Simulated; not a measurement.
## Zn_i (7-fold void) in Al2ZnS4 (Fd-3m), charge −1

One charge state (−1) of a self-interstitial in Al2ZnS4 (Fd-3m), run in a cell of 56 host atoms with 1 Zn put in.

Calculated with an electronic-structure code; plane-wave PAW DFT, PBEsol; relaxation and single points of a defect supercell at fixed charge in a uniform background.

### Step 1. Set-up

The cell holds 57 atoms: 16 Al, 9 Zn and 32 S. Cell: a = 9.974 Å, b = 9.974 Å, c = 9.974 Å, α = 90.0°, β = 90.0°, γ = 90.0°. It derives from Al2ZnS4 (space group Fd-3m). Nearest the centre at fractional (0.491, 0.250, 0.250): Zn57 at 0.00 Å, S25 at 2.17 Å, S33 at 2.17 Å, S47 at 2.17 Å, S43 at 2.17 Å, Al15 at 2.21 Å, Al11 at 2.21 Å, Zn17 at 2.40 Å. The cell carries charge −1.

The host's dielectric constants go in as inputs: 6.54 for the electrons alone, 11.04 with the ions, from a response run on this crystal (DFPT, PBEsol) at that run's own cell.

The cell's shortest repeat is 10.0 Å.

Spin is on, and the cell's moment is fixed at 1 μB.

### Step 2. Relaxing the atoms, PBEsol

Each atom starts 0.05 Å or so off its site in a random direction: a symmetric start keeps its symmetry, and would miss off-centre moves and Jahn–Teller distortions. Forces are taken at the zone centre alone. The cell holds 1 electron more than the neutral one, with a uniform background that keeps it neutral on the whole. The electron count is odd, so at least one spin is unpaired; this run locks the moment at 1 μB.

Contents of qm1_M1.relax_smeared/input.yaml:

```yaml
crystal:
  lattice:
    - [9.9740448, 0.0, 0.0]
    - [0.0, 9.9740448, 0.0]
    - [0.0, 0.0, 9.9740448]
  atoms:
    - { symbol: Al, position: [0.375, 0.375, 0.625] }
    - { symbol: Al, position: [0.375, 0.875, 0.125] }
    - { symbol: Al, position: [0.875, 0.375, 0.125] }
    - { symbol: Al, position: [0.875, 0.875, 0.625] }
    - { symbol: Al, position: [0.375, 0.125, 0.875] }
    - { symbol: Al, position: [0.375, 0.625, 0.375] }
    - { symbol: Al, position: [0.875, 0.125, 0.375] }
    - { symbol: Al, position: [0.875, 0.625, 0.875] }
    - { symbol: Al, position: [0.125, 0.125, 0.625] }
    - { symbol: Al, position: [0.125, 0.625, 0.125] }
    - { symbol: Al, position: [0.625, 0.125, 0.125] }
    - { symbol: Al, position: [0.625, 0.625, 0.625] }
    - { symbol: Al, position: [0.125, 0.375, 0.875] }
    - { symbol: Al, position: [0.125, 0.875, 0.375] }
    - { symbol: Al, position: [0.625, 0.375, 0.375] }
    - { symbol: Al, position: [0.625, 0.875, 0.875] }
    - { symbol: Zn, position: [0.25, 0.25, 0.25] }
    - { symbol: Zn, position: [0.25, 0.75, 0.75] }
    - { symbol: Zn, position: [0.75, 0.25, 0.75] }
    - { symbol: Zn, position: [0.75, 0.75, 0.25] }
    - { symbol: Zn, position: [0.0, 0.0, 0.0] }
    - { symbol: Zn, position: [0.0, 0.5, 0.5] }
    - { symbol: Zn, position: [0.5, 0.0, 0.5] }
    - { symbol: Zn, position: [0.5, 0.5, 0.0] }
    - { symbol: S, position: [0.38406687, 0.11593313, 0.11593313] }
    - { symbol: S, position: [0.38406687, 0.61593313, 0.61593313] }
    - { symbol: S, position: [0.88406687, 0.11593313, 0.61593313] }
    - { symbol: S, position: [0.88406687, 0.61593313, 0.11593313] }
    - { symbol: S, position: [0.36593313, 0.36593313, 0.86593313] }
    - { symbol: S, position: [0.36593313, 0.86593313, 0.36593313] }
    - { symbol: S, position: [0.86593313, 0.36593313, 0.36593313] }
    - { symbol: S, position: [0.86593313, 0.86593313, 0.86593313] }
    - { symbol: S, position: [0.38406687, 0.38406687, 0.38406687] }
    - { symbol: S, position: [0.38406687, 0.88406687, 0.88406687] }
    - { symbol: S, position: [0.88406687, 0.38406687, 0.88406687] }
    - { symbol: S, position: [0.88406687, 0.88406687, 0.38406687] }
    - { symbol: S, position: [0.36593313, 0.13406687, 0.63406687] }
    - { symbol: S, position: [0.36593313, 0.63406687, 0.13406687] }
    - { symbol: S, position: [0.86593313, 0.13406687, 0.13406687] }
    - { symbol: S, position: [0.86593313, 0.63406687, 0.63406687] }
    - { symbol: S, position: [0.13406687, 0.36593313, 0.63406687] }
    - { symbol: S, position: [0.13406687, 0.86593313, 0.13406687] }
    - { symbol: S, position: [0.63406687, 0.36593313, 0.13406687] }
    - { symbol: S, position: [0.63406687, 0.86593313, 0.63406687] }
    - { symbol: S, position: [0.13406687, 0.13406687, 0.86593313] }
    - { symbol: S, position: [0.13406687, 0.63406687, 0.36593313] }
    - { symbol: S, position: [0.63406687, 0.13406687, 0.36593313] }
    - { symbol: S, position: [0.63406687, 0.63406687, 0.86593313] }
    - { symbol: S, position: [0.11593313, 0.38406687, 0.11593313] }
    - { symbol: S, position: [0.11593313, 0.88406687, 0.61593313] }
    - { symbol: S, position: [0.61593313, 0.38406687, 0.61593313] }
    - { symbol: S, position: [0.61593313, 0.88406687, 0.11593313] }
    - { symbol: S, position: [0.11593313, 0.11593313, 0.38406687] }
    - { symbol: S, position: [0.11593313, 0.61593313, 0.88406687] }
    - { symbol: S, position: [0.61593313, 0.11593313, 0.88406687] }
    - { symbol: S, position: [0.61593313, 0.61593313, 0.38406687] }
  supercell: [1, 1, 1]
  defects: [{ interstitial: { symbol: Zn, position: [0.490625, 0.25, 0.25] } }]
total_charge: -1
basis:
  ecutwfc: 420
  xc_grid: 2
hamiltonian:
  xc: pbesol
kpoints:
  mp_grid: { grid: [1, 1, 1] }
magnetization:
  spin_polarized: true
  initial_magnetization: 1
  spin_locking: { lock_magnetization: hard }
scf:
  occupations: { method: fermi_dirac, width: 0.01 }
  max_iter: 60
output:
  forces: true
  charged_corrections: { epsilon: 6.54, static_epsilon: 11.04 }
relax:
  f_tol: 0.01
  max_steps: 80
  random_displacement: { amplitude: 0.05, seed: 9755 }
checkpoint:
  write: "../qm1_M1.relax_smeared.run"
  compress: false
  write_wavefunctions: true
  write_every: 100000
```

The run is started by

```
dft run input.yaml --threads 4 --pin off --max-ram 7536MiB --backend cpu --events-out ev --progress --plain --runs-dir out
```

Numbers of over 12 decimals in the logs are rounded to 6 here.

Output:

```text
[... repeated set-up lines and file paths are left out, and long positions are rounded to six places ...]
Engine: dft, x86_64-unknown-linux-gnu
Pseudopotentials: kind: paw
Pseudopotential: Al, paw, valence charge 3, recommended cutoff 420 eV (normal), Al.paw
Pseudopotential: Zn, paw, valence charge 12, recommended cutoff 420 eV (normal), Zn.paw
Pseudopotential: S, paw, valence charge 6, recommended cutoff 420 eV (normal), S.paw
Functional definition: PBEsol
  exchange = pbesol_x
  correlation = pbesol_c
Crystal: 57 atoms, lattice volume = 992.234 Å³
Basis set: ecut = 420 eV, 19381 PW (Γ), exchange–correlation on 144×144×144 points (8 copies of the dense FFT grid, shifted against one another)
Bands: 232, of which v1, the nominal top of the filled ones, is band 175 counted from 1 (174 counted from 0)
Symmetry: 1 space group operations
k-points: 1
Non-local potential: Al, projectors of the file, l = 0: 2, l = 1: 2, l = 2: 1
Non-local potential: Zn, projectors of the file, l = 0: 2, l = 1: 2, l = 2: 3, l = 3: 1
Non-local potential: S, projectors of the file, l = 0: 2, l = 1: 2, l = 2: 2
PAW form: soft (Blöchl's): semilocal exchange-correlation on the pseudo side does not see the compensation charge
PAW frozen core: Al, regenerated for the run's functional, and the local potential with it (the file was generated under x = pbe(κ = 0.804, μ = 0.219515), c = pbe(β = 0.066725))
PAW frozen core: Zn, regenerated for the run's functional, and the local potential with it (the file was generated under x = pbe(κ = 0.804, μ = 0.219515), c = pbe(β = 0.066725))
PAW frozen core: S, regenerated for the run's functional, and the local potential with it (the file was generated under x = pbe(κ = 0.804, μ = 0.219515), c = pbe(β = 0.066725))
PAW one-centre angular grid: Al, 110 points (default); XC on 64 Gauss nodes
PAW one-centre angular grid: Zn, 590 points (default); XC on 64 Gauss nodes
PAW one-centre angular grid: S, 110 points (default); XC on 64 Gauss nodes
Initial density: superposition of atomic densities (chi_scale 0.1, normalization cell, long waves kept (reshape's long-wave potential 0.25 eV rms))
Starting moments: Σ|m| = 1 μB on 57 of 57 sites
Initial wavefunctions: pseudopotential atomic-orbital guess
Functional: x = pbesol(κ = 0.804, μ = 0.123457), c = pbesol(β = 0.046)
SCF iter   1: F=—  HF=-66284.741025 eV  |F-HF|=—  |Δ(HF+E_count)|=         —  Δρ=2.14e-2 (↑2.04e-2 ↓2.14e-2)  dr2=1.47e1  dr2_m=8.45e-3  M=1.000 μB ∫|m|=1.001 μB  β_m=0.30  ethr=3.10e-3  ⟨swp⟩=7.0  Hψ=2068  notcnv=0  defer=80
preconditioner: auto → Resta (q_TF=auto, 2.292 Å⁻¹)  ε∞=4.9  [insulator: Δε(μ)=0.080 eV  Ē_g=11.115 eV  σ=0.010 eV  W_gap=0.96  n_scr=202 (ndim 8)  ℏωp=22.0 eV  f_vac=0.000  D(μ)=5.74/eV (n_scr^D=18)  ε∞_Penn≈4.9]
spin=Collinear: Resta preconditioning applied to the charge; magnetization (m = ρ↑ − ρ↓) channel mixes plain (no charge-response kernel on spin).
SCF iter   2: F=—  HF=-66282.263362 eV  |F-HF|=—  |Δ(HF+E_count)|=    2.48e0  Δρ=1.40e-2 (↑1.34e-2 ↓1.40e-2)  dr2=6.49e0  dr2_m=4.39e-3  M=1.000 μB ∫|m|=1.008 μB  β_m=0.55  ethr=3.10e-3  ⟨swp⟩=2.0  Hψ=543  notcnv=0  defer=102
SCF iter   3: F=—  HF=-66280.546162 eV  |F-HF|=—  |Δ(HF+E_count)|=    1.72e0  Δρ=4.81e-3 (↑4.63e-3 ↓4.81e-3)  dr2=6.25e-1  dr2_m=4.12e-4  M=1.000 μB ∫|m|=1.091 μB  β_m=0.52  ethr=1.86e-3  ⟨swp⟩=3.0  Hψ=662  notcnv=0  defer=102
SCF iter   4: F=—  HF=-66280.343164 eV  |F-HF|=—  |Δ(HF+E_count)|=   2.03e-1  Δρ=1.71e-3 (↑1.71e-3 ↓1.70e-3)  dr2=8.19e-2  dr2_m=6.79e-5  M=1.000 μB ∫|m|=1.127 μB  β_m=0.67  ethr=1.79e-4  ⟨swp⟩=3.0  Hψ=752  notcnv=0  defer=102
SCF iter   5: F=—  HF=-66280.350627 eV  |F-HF|=—  |Δ(HF+E_count)|=   7.46e-3  Δρ=7.24e-4 (↑7.15e-4 ↓7.24e-4)  dr2=1.45e-2  dr2_m=1.28e-5  M=1.000 μB ∫|m|=1.167 μB  β_m=0.61  ethr=2.35e-5  ⟨swp⟩=3.0  Hψ=780  notcnv=0  defer=102
SCF iter   6: F=—  HF=-66280.347832 eV  |F-HF|=—  |Δ(HF+E_count)|=   2.79e-3  Δρ=2.35e-4 (↑2.33e-4 ↓2.35e-4)  dr2=1.78e-3  dr2_m=5.11e-6  M=1.000 μB ∫|m|=1.176 μB  β_m=0.60  ethr=4.16e-6  ⟨swp⟩=3.0  Hψ=730  notcnv=0  defer=102
SCF iter   7: F=—  HF=-66280.348360 eV  |F-HF|=—  |Δ(HF+E_count)|=   5.28e-4  Δρ=8.21e-5 (↑8.18e-5 ↓8.21e-5)  dr2=3.19e-4  dr2_m=2.14e-6  M=1.000 μB ∫|m|=1.184 μB  β_m=0.77  ethr=5.11e-7  ⟨swp⟩=2.0  Hψ=767  notcnv=0  defer=102
SCF iter   8: F=—  HF=-66280.348629 eV  |F-HF|=—  |Δ(HF+E_count)|=   2.69e-4  Δρ=3.62e-5 (↑3.52e-5 ↓3.62e-5)  dr2=7.00e-5  dr2_m=8.51e-7  M=1.000 μB ∫|m|=1.192 μB  β_m=0.87  ethr=9.15e-8  ⟨swp⟩=2.0  Hψ=635  notcnv=0  defer=102
SCF iter   9: F=—  HF=-66280.348676 eV  |F-HF|=—  |Δ(HF+E_count)|=   4.72e-5  Δρ=2.68e-5 (↑2.64e-5 ↓2.68e-5)  dr2=1.68e-5  dr2_m=3.36e-7  M=1.000 μB ∫|m|=1.199 μB  β_m=0.68  ethr=2.01e-8  ⟨swp⟩=2.0  Hψ=650  notcnv=0  defer=102
SCF iter  10: F=—  HF=-66280.348669 eV  |F-HF|=—  |Δ(HF+E_count)|=   7.52e-6  Δρ=8.22e-6 (↑7.70e-6 ↓8.22e-6)  dr2=9.00e-7  dr2_m=2.76e-7  M=1.000 μB ∫|m|=1.200 μB  β_m=0.73  ethr=7.16e-10  ⟨swp⟩=2.0  Hψ=1468  notcnv=0
SCF iter  11: F=—  HF=-66280.348671 eV  |F-HF|=—  |Δ(HF+E_count)|=   2.11e-6  Δρ=5.98e-6 (↑5.13e-6 ↓5.98e-6)  dr2=3.18e-7  dr2_m=1.81e-7  M=1.000 μB ∫|m|=1.202 μB  β_m=0.86  ethr=2.58e-10  ⟨swp⟩=3.0  Hψ=1168  notcnv=0
SCF iter  12: F=—  HF=-66280.348672 eV  |F-HF|=—  |Δ(HF+E_count)|=   1.59e-6  Δρ=4.58e-6 (↑4.37e-6 ↓4.58e-6)  dr2=2.58e-7  dr2_m=8.84e-8  M=1.000 μB ∫|m|=1.205 μB  β_m=0.79  ethr=9.12e-11  ⟨swp⟩=3.0  Hψ=1170  notcnv=0
SCF iter  13: F=—  HF=-66280.348673 eV  |F-HF|=—  |Δ(HF+E_count)|=   4.48e-7  Δρ=2.62e-6 (↑2.29e-6 ↓2.62e-6)  dr2=2.50e-8  dr2_m=5.07e-8  M=1.000 μB ∫|m|=1.206 μB  β_m=0.90  ethr=7.38e-11  ⟨swp⟩=3.0  Hψ=1106  notcnv=0
SCF iter  14: F=—  HF=-66280.348673 eV  |F-HF|=—  |Δ(HF+E_count)|=   4.24e-7  Δρ=2.09e-6 (↑1.60e-6 ↓2.09e-6)  dr2=4.29e-8  dr2_m=2.36e-8  M=1.000 μB ∫|m|=1.208 μB  β_m=0.95  ethr=7.17e-12  ⟨swp⟩=3.0  Hψ=1106  notcnv=0
SCF iter  15: F=-66280.348674 eV  HF=-66280.348674 eV  |F-HF|=6.20e-8  |Δ(HF+E_count)|=   3.18e-7  Δρ=1.20e-6 (↑1.20e-6 ↓1.20e-6)  dr2=3.25e-8  dr2_m=2.04e-9  M=1.000 μB ∫|m|=1.210 μB  ethr=7.17e-12  ⟨swp⟩=3.0  Hψ=1171  notcnv=0
SCF 1 converged in 15 iterations: F = -66280.348674 eV  dr2 = 3.25e-8
  greatest PAW one-centre occupation: 0.985 electrons in one spin orbital (limit 2), on the Zn atom at site 56 (counted from 0), in its partial waves of l = 2
relax step   1: F+E_penalty+E_count = -66280.34867352 eV  Δ(F+E_penalty+E_count) = +0.000e0 eV  max|allowed force component| = 4.235e0 eV/Å  Δτ_max = 0.0000 Å  (15 SCF iters, dr2 threshold 2.50e-6 eV, accepted)
[... the SCF cycles and remarks between the steps are left out from here to the last step ...]
[...]
relax step  20: F+E_penalty+E_count = -66283.38183327 eV  Δ(F+E_penalty+E_count) = -4.821e-2 eV  max|allowed force component| = 7.324e-1 eV/Å  Δτ_max = 0.1914 Å  (6 SCF iters, dr2 threshold 1.00e-4 eV, accepted)
relax step  21: F+E_penalty+E_count = -66283.51100222 eV  Δ(F+E_penalty+E_count) = -1.292e-1 eV  max|allowed force component| = 6.352e-1 eV/Å  Δτ_max = 0.1930 Å  (6 SCF iters, dr2 threshold 1.00e-4 eV, accepted)
relax step  22: F+E_penalty+E_count = -66283.73923943 eV  Δ(F+E_penalty+E_count) = -2.282e-1 eV  max|allowed force component| = 4.535e-1 eV/Å  Δτ_max = 0.1946 Å  (6 SCF iters, dr2 threshold 1.00e-4 eV, accepted)
relax step  23: F+E_penalty+E_count = -66283.99275642 eV  Δ(F+E_penalty+E_count) = -2.535e-1 eV  max|allowed force component| = 4.902e-1 eV/Å  Δτ_max = 0.1949 Å  (6 SCF iters, dr2 threshold 1.00e-4 eV, accepted)
relax step  24: F+E_penalty+E_count = -66284.26208500 eV  Δ(F+E_penalty+E_count) = -2.693e-1 eV  max|allowed force component| = 5.622e-1 eV/Å  Δτ_max = 0.1946 Å  (6 SCF iters, dr2 threshold 1.00e-4 eV, accepted)
relax step  25: F+E_penalty+E_count = -66284.52546176 eV  Δ(F+E_penalty+E_count) = -2.634e-1 eV  max|allowed force component| = 3.740e-1 eV/Å  Δτ_max = 0.1938 Å  (5 SCF iters, dr2 threshold 1.00e-4 eV, accepted)
relax step  26: F+E_penalty+E_count = -66284.64530469 eV  Δ(F+E_penalty+E_count) = -1.198e-1 eV  max|allowed force component| = 1.664e-1 eV/Å  Δτ_max = 0.2000 Å  (5 SCF iters, dr2 threshold 6.19e-5 eV, accepted)
relax step  27: F+E_penalty+E_count = -66284.66492959 eV  Δ(F+E_penalty+E_count) = -1.962e-2 eV  max|allowed force component| = 2.109e-2 eV/Å  Δτ_max = 0.0981 Å  (6 SCF iters, dr2 threshold 5.48e-6 eV, accepted)
relax step  28: F+E_penalty+E_count = -66284.66521183 eV  Δ(F+E_penalty+E_count) = -2.822e-4 eV  max|allowed force component| = 1.300e-2 eV/Å  Δτ_max = 0.0091 Å  (6 SCF iters, accepted)
SCF iter   1: F=—  HF=-66284.664708 eV  |F-HF|=—  |Δ(HF+E_count)|=         —  Δρ=4.53e-5 (↑3.97e-5 ↓4.53e-5)  dr2=5.18e-5  dr2_m=2.96e-7  M=1.000 μB ∫|m|=1.113 μB  β_m=0.30  ethr=1.45e-7  ⟨swp⟩=5.0  Hψ=1117  notcnv=0  defer=106
SCF iter   2: F=—  HF=-66284.665241 eV  |F-HF|=—  |Δ(HF+E_count)|=   5.33e-4  Δρ=3.11e-5 (↑2.75e-5 ↓3.11e-5)  dr2=2.21e-5  dr2_m=1.27e-7  M=1.000 μB ∫|m|=1.113 μB  β_m=0.59  ethr=1.49e-8  ⟨swp⟩=1.0  Hψ=534  notcnv=0  defer=106
SCF iter   3: F=—  HF=-66284.665235 eV  |F-HF|=—  |Δ(HF+E_count)|=   5.95e-6  Δρ=5.14e-6 (↑5.14e-6 ↓5.13e-6)  dr2=7.16e-7  dr2_m=2.30e-9  M=1.000 μB ∫|m|=1.113 μB  β_m=0.61  ethr=6.34e-9  ⟨swp⟩=2.0  Hψ=643  notcnv=0  defer=106
SCF iter   4: F=—  HF=-66284.665235 eV  |F-HF|=—  |Δ(HF+E_count)|=   6.03e-8  Δρ=2.73e-6 (↑2.70e-6 ↓2.73e-6)  dr2=2.38e-7  dr2_m=6.30e-10  M=1.000 μB ∫|m|=1.113 μB  β_m=0.59  ethr=2.87e-11  ⟨swp⟩=4.0  Hψ=1455  notcnv=0
SCF iter   5: F=-66284.665235 eV  HF=-66284.665235 eV  |F-HF|=2.32e-8  |Δ(HF+E_count)|=   6.08e-8  Δρ=9.59e-7 (↑9.36e-7 ↓9.59e-7)  dr2=4.00e-8  dr2_m=1.64e-10  M=1.000 μB ∫|m|=1.113 μB  ethr=2.87e-11  ⟨swp⟩=4.0  Hψ=1118  notcnv=0
SCF 29 converged in 5 iterations: F = -66284.665235 eV  dr2 = 4.00e-8
relax step  29: F+E_penalty+E_count = -66284.66523474 eV  Δ(F+E_penalty+E_count) = -2.291e-5 eV  max|allowed force component| = 4.037e-3 eV/Å  Δτ_max = 0.0024 Å  (5 SCF iters, accepted)
NSCF: frozen V_eff on 1 k-points
the band table was solved once a step of the walk had ended and its energy, with any forces and stress, was formed, with the checks that follow a solve (2166 applications of the Hamiltonian). They found nothing against the state; [...]
SCF converged after 5 iterations
Magnetization: 1.0000 μB (175.0000 up, 174.0000 down)
Absolute magnetization: 1.1096 μB (∫|ρ↑−ρ↓|, with the PAW one-centre terms)
Spin contamination: 0.0007 ħ² per cell (⟨S²⟩ above its minimum at these occupations)
Per-site moments (μB) at R_I (Å): [(0.00485063, 0.980241), (0.00450595, 0.976691), (0.00485, 0.980235), [... 54 left out ...]
Free energy (F): -66284.665235 eV
Harris-Foulkes:  -66284.665235 eV  (|F-HF|=2.32e-8)
Internal energy: -66284.665235 eV  (E = F + TS)
E sigma→0 (E₀):  -66284.665235 eV
Fermi energy:    8.270197 (↑ 8.539742, ↓ 8.135458) eV
--- Per-component energies (eV) ---
  E_band       = 400.507271
  E_kinetic    = 5069.173709
  E_local      = -22666.600334  (includes V_loc(G=0)·N_el)
  E_nonlocal   = 6604.457637
  E_hartree    = 9486.481484
  E_xc         = -4976.365110
  E_vxc        = -3800.629697  (∫ρ·V_xc dr)
  E_paw        = -42085.739835  (= ΣΔE_a)
  E_vpaw       = -3778.849701  (= ΣTr[D̂ρ^β])
  E_aug_tail   = -0.003245  (compensation charges beyond the density's cutoff)
  E_ewald      = -17725.534337
  E_core_change = 9.464796  (= ΣΔE_core)
  E_smearing   = -0.000000  (= −TS)
  E_closure    = -0.000000  (closes the sum)
  E_deformation_potential = -13.620049  (in the stress; not in F)
  Σ components = -66284.665235   (vs F -66284.665235, Δ=0.00e0)
--- Forces (eV/Å), atoms counted from 1 ---
  atom   1  Al     0.00022493    -0.00121152    -0.00039952
  atom   2  Al    -0.00033461     0.00353907     0.00008720
  [... 8 atoms left out ...]
  atom  11  Al    -0.00031529    -0.00077167     0.00022899
  [... 3 atoms left out ...]
  atom  15  Al     0.00036414    -0.00073505     0.00059800
  [... 1 atom left out ...]
  atom  17  Zn    -0.00027968    -0.00060303    -0.00114385
  [... 5 atoms left out ...]
  atom  23  Zn     0.00203947     0.00071762     0.00151884
  atom  24  Zn     0.00058756     0.00070116    -0.00042138
  atom  25  S     -0.00199953     0.00020066    -0.00036429
  [... 7 atoms left out ...]
  atom  33  S      0.00032840     0.00403696     0.00006203
  [... 9 atoms left out ...]
  atom  43  S     -0.00035824     0.00111679     0.00039937
  [... 3 atoms left out ...]
  atom  47  S     -0.00033710     0.00064531    -0.00038165
  [... 9 atoms left out ...]
  atom  57  Zn     0.00054066    -0.00120610     0.00112474
  max |Σ_I F_I| component: 4.28e-5 eV/Å
--- Charged-cell corrections in eV (Makov–Payne, q = -1.000 e, ε = 11.040) ---
  F (periodic)     = -66284.665235  (uncorrected; the corrections below are reported, never added to it)
  E_corr1          = +0.185518  (monopole, q²α_M/2εL)
  F Makov-Payne    = -66284.479717  (F + E_corr1; no measured alignment; for a localised charge, not one spread in a band: unchecked)
  no potential alignment in this run, which stands beside a crystal: run the host's input off dft write-host-input, and read the two finished runs by dft place-levels (neither reads a slab, a wire or a sheet, whose cell leaves a vacuum)
--- Band table (eV) ---
  k-point 0 ↑: bands = ["-7.5249", "-6.7622", "-6.7206", "-6.6921", [... 224 left out ...] "13.6743", "13.7203", "13.7690", "13.7822"]
  k-point 0 ↓: bands = ["-7.5107", "-6.7495", "-6.7060", "-6.6820", [... 224 left out ...] "13.7062", "13.7424", "13.7963", "13.8084"]
--- Relaxed structure (29 steps of the walk, 28 accepted, 0 SCFs on fresh bases) ---
  F+E_penalty+E_count = -66284.66523474 eV   max|allowed force component| = 4.037e-3 eV/Å
  atoms:
    - { symbol: Al, position: [0.381825, 0.382627, 0.626958] }
    - { symbol: Al, position: [0.381825, 0.873461, 0.122457] }
    [... 8 atoms left out ...]
    - { symbol: Al, position: [0.632278, 0.128190, 0.123085] }
    [... 3 atoms left out ...]
    - { symbol: Al, position: [0.631063, 0.382611, 0.377705] }
    [... 1 atom left out ...]
    - { symbol: Zn, position: [0.152738, 0.165619, 0.148630] }
    [... 5 atoms left out ...]
    - { symbol: Zn, position: [0.508896, 0.000779, 0.504782] }
    - { symbol: Zn, position: [0.504778, 0.506100, -0.000521] }
    - { symbol: S, position: [0.387383, 0.116048, 0.116925] }
    [... 7 atoms left out ...]
    - { symbol: S, position: [0.391630, 0.390560, 0.387520] }
    [... 9 atoms left out ...]
    - { symbol: S, position: [0.637420, 0.370565, 0.135034] }
    [... 3 atoms left out ...]
    - { symbol: S, position: [0.638058, 0.137724, 0.368547] }
    [... 9 atoms left out ...]
    - { symbol: Zn, position: [0.355649, 0.165597, 0.351530] }
```

Wall time 86 s (4 threads of AMD EPYC 9R45 (Zen 5), shared host); peak memory 1.7 GiB; 5.4 min of CPU time.

Relaxation path (22 of 29):

| step | energy less that of the first step (eV) | largest force component (eV/Å) |
| --- | --- | --- |
| 1 | 0.0000 | 4.2350 |
| 2 | -2.0619 | 2.2408 |
| 4 | -2.9347 | 0.2481 |
| 5 | -2.9394 | 0.1290 |
| 6 | -2.9560 | 0.0242 |
| 8 | -2.9564 | 0.0054 |
| 9 | -2.9564 | 0.0047 |
| 10 | -2.9564 | 0.0039 |
| 12 | -2.9564 | 0.0046 |
| 13 | -2.9565 | 0.0067 |
| 14 | -2.9566 | 0.0101 |
| 16 | -2.9574 | 0.0228 |
| 17 | -2.9586 | 0.0938 |
| 18 | -2.9628 | 0.2947 |
| 20 | -3.0332 | 0.7324 |
| 21 | -3.1623 | 0.6352 |
| 22 | -3.3906 | 0.4535 |
| 24 | -3.9134 | 0.5622 |
| 25 | -4.1768 | 0.3740 |
| 26 | -4.2966 | 0.1664 |
| 28 | -4.3165 | 0.0130 |
| 29 | -4.3166 | 0.0040 |

Relaxation step 15 was tried and not accepted.

The atoms that moved most (Å, from the sites as typed, ahead of the random displacement):

| atom | dx | dy | dz | length |
| --- | --- | --- | --- | --- |
| Zn57 | -1.346 | -0.842 | 1.012 | 1.883 |
| Zn17 | -0.970 | -0.842 | -1.012 | 1.635 |
| S33 | 0.076 | 0.065 | 0.034 | 0.105 |
| Al1 | 0.068 | 0.076 | 0.019 | 0.104 |
| Zn23 | 0.089 | 0.008 | 0.047 | 0.101 |
| Al15 | 0.061 | 0.076 | 0.026 | 0.101 |
| Al3 | 0.023 | 0.076 | -0.026 | 0.084 |
| Al11 | 0.073 | 0.032 | -0.020 | 0.082 |

The largest force component ends at 0.0040 eV/Å, within the tolerance of 0.01 eV/Å. The energy fell by 4.32 eV, counted from the randomly displaced start.

Neighbours of Zn57 at the end:

| atom | distance (Å) |
| --- | --- |
| S33 | 2.300 |
| S25 | 2.412 |
| S53 | 2.413 |
| Zn23 | 2.716 |
| S37 | 2.835 |
| S47 | 2.836 |
| Zn17 | 2.862 |
| S30 | 2.970 |

(Continued in part 2 of 2.)

[Logs are printed without paths, hosts, clocks, repeated set-up lines and the standing remarks that a program may print on its own settings, such as how far it seeks lower states.]

[Hosts, paths, dates, database ids (printed as entryN), source tags and the programs' standing remarks are cut or masked in the printed files.]

[A defect's name tells the site on which it was built; relaxed atoms can leave that site.]

[For some hosts the program warned that the k-mesh of the response run may be too coarse for force constants and the static dielectric constant; such warnings are not shown here.]
